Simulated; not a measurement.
**Se_Cd (−1) in a 54-atom cell of CdSe (F-43m)**

Aim: the structure, spin and electronic states of Se_Cd in CdSe (F-43m) with charge −1. The model is a cell of 54 host atoms with 1 Cd taken out and 1 Se put in.

Method: plane-wave PAW DFT, r2SCAN and PBEsol; relaxation and single points of a defect supercell at fixed charge in a uniform background.

Most raw output is cut from this account.

### Step 1. The starting structure

The cell holds 54 atoms: 26 Cd and 28 Se. Cell: a = 13.013 Å, b = 13.013 Å, c = 13.013 Å, α = 60.0°, β = 60.0°, γ = 60.0°. It derives from CdSe (space group F-43m). Nearest the centre at fractional (0.333, 0.667, 0.667): Se35 at 0.00 Å, Se30 at 2.66 Å, Se36 at 2.66 Å, Se18 at 2.66 Å, Se34 at 2.66 Å, Cd25 at 4.34 Å, Cd53 at 4.34 Å, Cd21 at 4.34 Å. The cell carries charge −1.

As a file:

```xyz
54
Lattice="0.0000 9.2014 9.2014 9.2014 0.0000 9.2014 9.2014 9.2014 0.0000" Properties=species:S:1:pos:R:3 pbc="T T T"
Cd    0.0000    0.0000    0.0000
Se    1.5336    1.5336    1.5336
Cd    3.0671    3.0671    0.0000
Se    4.6007    4.6007    1.5336
Cd    6.1343    6.1343    0.0000
Se    7.6678    7.6678    1.5336
Cd    3.0671    0.0000    3.0671
Se    4.6007    1.5336    4.6007
Cd    6.1343    3.0671    3.0671
Se    7.6678    4.6007    4.6007
Cd    9.2014    6.1343    3.0671
Se   10.7350    7.6678    4.6007
Cd    6.1343    0.0000    6.1343
Se    7.6678    1.5336    7.6678
Cd    9.2014    3.0671    6.1343
Se   10.7350    4.6007    7.6678
Cd   12.2685    6.1343    6.1343
Se   13.8021    7.6678    7.6678
Cd    0.0000    3.0671    3.0671
Se    1.5336    4.6007    4.6007
Cd    3.0671    6.1343    3.0671
Se    4.6007    7.6678    4.6007
Cd    6.1343    9.2014    3.0671
Se    7.6678   10.7350    4.6007
Cd    3.0671    3.0671    6.1343
Se    4.6007    4.6007    7.6678
Cd    6.1343    6.1343    6.1343
Se    7.6678    7.6678    7.6678
Cd    9.2014    9.2014    6.1343
Se   10.7350   10.7350    7.6678
Cd    6.1343    3.0671    9.2014
Se    7.6678    4.6007   10.7350
Cd    9.2014    6.1343    9.2014
Se   10.7350    7.6678   10.7350
Se   12.2685    9.2014    9.2014
Se   13.8021   10.7350   10.7350
Cd    0.0000    6.1343    6.1343
Se    1.5336    7.6678    7.6678
Cd    3.0671    9.2014    6.1343
Se    4.6007   10.7350    7.6678
Cd    6.1343   12.2685    6.1343
Se    7.6678   13.8021    7.6678
Cd    3.0671    6.1343    9.2014
Se    4.6007    7.6678   10.7350
Cd    6.1343    9.2014    9.2014
Se    7.6678   10.7350   10.7350
Cd    9.2014   12.2685    9.2014
Se   10.7350   13.8021   10.7350
Cd    6.1343    6.1343   12.2685
Se    7.6678    7.6678   13.8021
Cd    9.2014    9.2014   12.2685
Se   10.7350   10.7350   13.8021
Cd   12.2685   12.2685   12.2685
Se   13.8021   13.8021   13.8021
```

Screening for the image-charge correction: ε∞ = 8.43, ε0 = 12.20, computed on the host (DFPT, PBEsol, on the r2SCAN cell), and a cell off the functional's own equilibrium shifts the ionic part.

The cell's shortest repeat is 13.0 Å.

Spin is on, and the cell's moment is fixed at 1 μB.

### Step 2. Relaxation, r2SCAN

Random displacements of about 0.05 Å break the site symmetry at the start, so that the relaxation can reach a distorted minimum if there is one. Forces are taken at one point at (¼, ¼, ¼). The cell holds 1 electron more than the neutral one, with a uniform background that keeps it neutral on the whole. The electron count is odd, so at least one spin is unpaired; this run locks the moment at 1 μB.

Input file qm1_M1.relax/input.yaml:

```yaml
crystal:
  lattice:
    - [0.0, 3.06713685, 3.06713685]
    - [3.06713685, 0.0, 3.06713685]
    - [3.06713685, 3.06713685, 0.0]
  atoms:
    - { symbol: Cd, position: [0.0, 0.0, 0.0] }
    - { symbol: Se, position: [0.25, 0.25, 0.25] }
  supercell: [3, 3, 3]
  defects: [{ substitution: { at: 34, symbol: Se } }]
total_charge: -1
basis:
  ecutwfc: 500
  xc_grid: 2
hamiltonian:
  xc: r2scan
  pseudopotentials: { kind: paw, paw: { folder: soft_1 } }
kpoints:
  mp_grid: { grid: [1, 1, 1], shift: [0.25, 0.25, 0.25] }
magnetization:
  spin_polarized: true
  initial_magnetization: 1
  spin_locking: { lock_magnetization: hard }
scf:
  occupations: { method: fixed }
  max_iter: 60
output:
  forces: true
  charged_corrections: { epsilon: 8.43, static_epsilon: 12.2 }
relax:
  f_tol: 0.02
  max_steps: 80
  random_displacement: { amplitude: 0.05, seed: 2544 }
checkpoint:
  write: "../qm1_M1.relax.run"
  compress: false
  write_wavefunctions: true
  write_every: 100000
```

Run with:

```
dft run input.yaml --threads 32 --pin off --max-ram 56524MiB --backend cuda --events-out ev --progress --plain --runs-dir out --max-vram 78GiB
```

Elapsed: 40 s, on 1 × NVIDIA GB200 with 32 threads of Arm Neoverse V2, shared host; peak memory 4.3 GiB.

Step by step:

```tsv
step	energy less that of the first step (eV)	largest force component (eV/Å)
1	0.0000	1.9425
2	-0.8524	1.5975
3	-1.3458	1.3209
4	-1.6279	0.5306
5	-1.8321	0.4820
6	-1.9965	0.2758
7	-2.1046	0.2454
8	-2.1552	0.1350
9	-2.1696	0.0954
10	-2.1759	0.1052
11	-2.1753	0.0908
12	-2.1802	0.0804
13	-2.1816	0.0200
14	-2.1816	0.0204
15	-2.1819	0.0229
16	-2.1819	0.0159
17	-2.1819	0.0159
```

Relaxation step 11 was tried and not accepted.

The atoms that moved most (Å, from the sites as typed, ahead of the random displacement, the mean shift of all atoms taken out):

```tsv
atom	dx	dy	dz	length
Se35	-1.208	-0.213	-0.191	1.241
Se34	-0.150	-0.305	0.228	0.409
Se30	-0.138	0.211	-0.292	0.386
Se18	-0.149	0.147	0.150	0.257
Se36	-0.124	-0.152	-0.154	0.249
Cd53	0.165	-0.076	-0.079	0.198
Cd21	0.159	-0.057	0.072	0.184
Cd25	0.150	0.069	-0.055	0.174
```

The largest force component ends at 0.0159 eV/Å, within the tolerance of 0.02 eV/Å. The energy fell by 2.18 eV, counted from the randomly displaced start.

Neighbours of Se35 at the end:

```tsv
atom	distance (Å)
Se34	2.585
Se30	2.592
Se18	3.085
Se36	3.445
Cd33	3.492
Cd29	3.515
Cd51	3.812
Cd47	3.822
```

### Step 3. Single point

Defect states can disperse in a cell of this size, so the energy is taken again at a 2×2×2 shifted mesh, on the relaxed structure. This run also reports how far each state near the gap is spread, and the spin density at the nuclei.

The sampling is now a 2×2×2 shifted mesh.

Input file qm1_M1.point/input.yaml:

```yaml
crystal:
  checkpoint: "../qm1_M1.relax.run"
  host: checkpoint
total_charge: -1
basis:
  ecutwfc: 500
  xc_grid: 2
hamiltonian:
  xc: r2scan
  pseudopotentials: { kind: paw, paw: { folder: soft_1 } }
kpoints:
  mp_grid: { grid: [2, 2, 2], shift: [0.5, 0.5, 0.5] }
magnetization:
  spin_polarized: true
  initial_magnetization: 1
  spin_locking: { lock_magnetization: hard }
scf:
  occupations: { method: fermi_dirac, width: 0.01 }
  max_iter: 60
output:
  forces: true
  eigenvalues: true
  charged_corrections:
    epsilon: 8.43
    static_epsilon: 12.2
    defect_position: [0.333333, 0.666667, 0.666667]
  eigenstates: { localisation: true }
  populations: true
  efg: {}
checkpoint:
  read: "../qm1_M1.relax.run"
  write: "../qm1_M1.point.run"
  compress: false
  write_wavefunctions: false
  write_every: 100000
```

Elapsed: 16 s, on 1 × NVIDIA GB200 with 32 threads; peak memory 5.3 GiB; 3.9 min of CPU time.

Under r2SCAN at a 2×2×2 shifted mesh the largest force component on this structure is 0.12 eV/Å, so it isn't at rest in these settings.

States next to the filling edge at the first k-point, on the run's own zero (eigenstates.tsv). The participation number counts the atoms that a state is spread over, of 54; bands count from 0.

```tsv
spin	band	energy (eV)	occupation	participation	largest share on	share
down	478	6.165	1.00	35.5	Se36	0.07
down	479	6.168	1.00	28.2	Se36	0.08
down	480	6.321	1.00	12.0	Se30	0.16
down	481	6.463	1.00	32.4	Se36	0.06
down	482	6.504	1.00	34.3	Se36	0.07
down	483	7.243	1.00	3.4	Se35	0.51
down	484	7.933	0.00	3.4	Se35	0.52
down	485	8.230	0.00	51.7	Cd45	0.03
down	486	9.300	0.00	44.9	Cd33	0.03
down	487	9.496	0.00	39.2	Cd37	0.07
down	488	9.620	0.00	43.2	Cd21	0.04
up	479	6.161	1.00	28.9	Se36	0.08
up	480	6.263	1.00	14.3	Se30	0.13
up	481	6.459	1.00	32.0	Se36	0.06
up	482	6.481	1.00	33.9	Se36	0.07
up	483	6.929	1.00	4.6	Se35	0.39
up	484	7.106	1.00	3.8	Se35	0.48
up	485	8.221	0.00	51.5	Cd45	0.03
up	486	9.297	0.00	45.1	Cd33	0.03
up	487	9.492	0.00	39.5	Cd37	0.06
up	488	9.601	0.00	44.4	Se35	0.04
up	489	9.645	0.00	36.5	Cd1	0.07
```

Under r2SCAN at the first k-point of a 2×2×2 shifted mesh, the highest filled state is spin down, spread over 3 of 54 atoms, and the lowest empty one, 0.69 eV above it, is spin down, spread over 3 of 54 atoms.

The largest moments in the atoms' spheres: Se35 0.40, Se18 0.10, Se30 0.02, Se34 0.02, Se20 0.01, Se50 0.01 μB.

Isotropic hyperfine couplings from the contact spin densities (Fermi contact term with core polarisation, no dipolar part), the largest:

```tsv
atom	isotope	distance from the centre (Å)	contact spin density (e/Å³)	A (MHz)
Se18	77Se	2.40	3.97	503.7
Cd13	111Cd	4.21	0.710	-100.2
Cd25	111Cd	4.42	0.695	-98.0
Cd21	111Cd	4.44	0.686	-96.8
Cd5	111Cd	4.21	0.684	-96.5
Se30	77Se	3.02	0.438	55.6
Se34	77Se	3.05	0.416	52.8
Cd51	111Cd	4.37	0.327	-46.1
Cd47	111Cd	4.36	0.317	-44.7
Se35	77Se	1.24	-0.267	-33.9
```

### Step 4. Single point on the relaxed structure, PBEsol

PBEsol on the same structure is run to see how far the result rests on the functional, though not on the errors that semilocal functionals share.

Input file qm1_M1.pbesol/input.yaml:

```yaml
crystal:
  checkpoint: "../qm1_M1.relax.run"
  host: checkpoint
total_charge: -1
basis:
  ecutwfc: 420
  xc_grid: 2
hamiltonian:
  xc: pbesol
  pseudopotentials: { kind: paw, paw: { folder: soft_1 }, xc_functional: pbe }
kpoints:
  mp_grid: { grid: [2, 2, 2], shift: [0.5, 0.5, 0.5] }
magnetization:
  spin_polarized: true
  initial_magnetization: 1
  spin_locking: { lock_magnetization: hard }
scf:
  occupations: { method: fermi_dirac, width: 0.01 }
  max_iter: 60
output:
  forces: true
  eigenvalues: true
  charged_corrections:
    epsilon: 8.43
    static_epsilon: 12.2
    defect_position: [0.333333, 0.666667, 0.666667]
checkpoint:
  write: "../qm1_M1.pbesol.run"
  compress: false
  write_wavefunctions: false
  write_every: 100000
```

The job ended after 5.5 s (1 × NVIDIA GB200 with 32 threads; peak memory 1.9 GiB; 27 s of CPU time).

Under PBEsol at a 2×2×2 shifted mesh the largest force component on this structure is 0.15 eV/Å, so it isn't at rest in these settings. Filled and empty levels lie 0.27 eV apart.

The largest moments in the atoms' spheres: Se35 0.36, Se18 0.10, Se30 0.03, Se34 0.03, Se20 0.01, Se50 0.01 μB.

From the caveats of place-levels on the r2SCAN run of this state at a 2×2×2 shifted mesh, each cut to its opening words:

- charge −1 (1 μB): its sublattices stand up to 0.0098 Å off the host's, which by the two runs' forces adds about -0.02 eV to its energy against the host's, and moves the band [...]
- charge −1 (1 μB): flagged: stability check not made

### Step 5. Results

* charge: −1
* total moment: 1.00 μB, locked in the input
* energy gained in the first finished relaxation of this state as set up: 2.18 eV, from the randomly displaced start
* largest displacement from the ideal sites (r2SCAN): 1.24 Å
* neighbours of Se35 (r2SCAN): Se 2.58, Se 2.59, Se 3.09, Se 3.44, Cd 3.49, Cd 3.52 Å
* move of Se35 off its site: 1.24 Å
* highest filled state at the first k-point: spin down, spread over 3 of 54 atoms
* lowest empty state at the first k-point: 0.69 eV above it, spin down, spread over 3 of 54 atoms
* largest moment in an atom's sphere: 0.40 μB on Se35
* largest contact hyperfine coupling: 504 MHz (77Se, Se18)
* largest moment in an atom's sphere: 0.36 μB on Se35

At charge −1 the cell relaxes by 2.18 eV from its start (a figure that depends in part on that start) in its first finished relaxation; after the last one (r2SCAN) atoms stand up to 1.24 Å from the ideal sites; at the first k-point the highest filled state is spread over 3 of 54 atoms and the lowest empty one lies 0.69 eV above it. place-levels (r2SCAN) holds charge −1 at 1 μB, and puts (0/−1) at 1.35 eV (no change of the lowest state) and (−1/−2) at 1.30 eV (no change of the lowest state) above the valence top, with a gap of 1.03 eV. The energy fell by 2.182 eV from the randomly displaced start; against the sites as typed, Se35 ends farthest off, by 1.24 Å, once the mean shift is taken out. Se35 ends 1.24 Å from where it was put, so the defect's name tells the start alone. Under r2SCAN at a 2×2×2 shifted mesh the largest force component on this structure is 0.12 eV/Å, so it isn't at rest in these settings. Against a neutral run at the same places, place-levels reads the difference in charge as narrow (1.46 Å where it is widest against the cell, wide from 1.84 Å); the carrier so read can be that of either run. Under PBEsol at a 2×2×2 shifted mesh, the place-levels run that reads this state adds a band-filling term of -0.37 eV, which it does where it finds carriers beyond a band edge of the host. What this leaves open: r2SCAN makes the gap too small and tends to spread out bound carriers; spin–orbit coupling, which can matter with heavy atoms, is left out; force components of up to 0.12 eV/Å remain in a run at the final settings.

[Logs are printed without paths, hosts, clocks, repeated set-up lines and the standing remarks that a program may print on its own settings, such as how far it seeks lower states.]

[Hosts, paths, dates, database ids (printed as entryN), source tags and the programs' standing remarks are cut or masked in the printed files.]

[A defect's name tells the site on which it was built; relaxed atoms can leave that site.]

[For some hosts the program warned that the k-mesh of the response run may be too coarse for force constants and the static dielectric constant; such warnings are not shown here.]
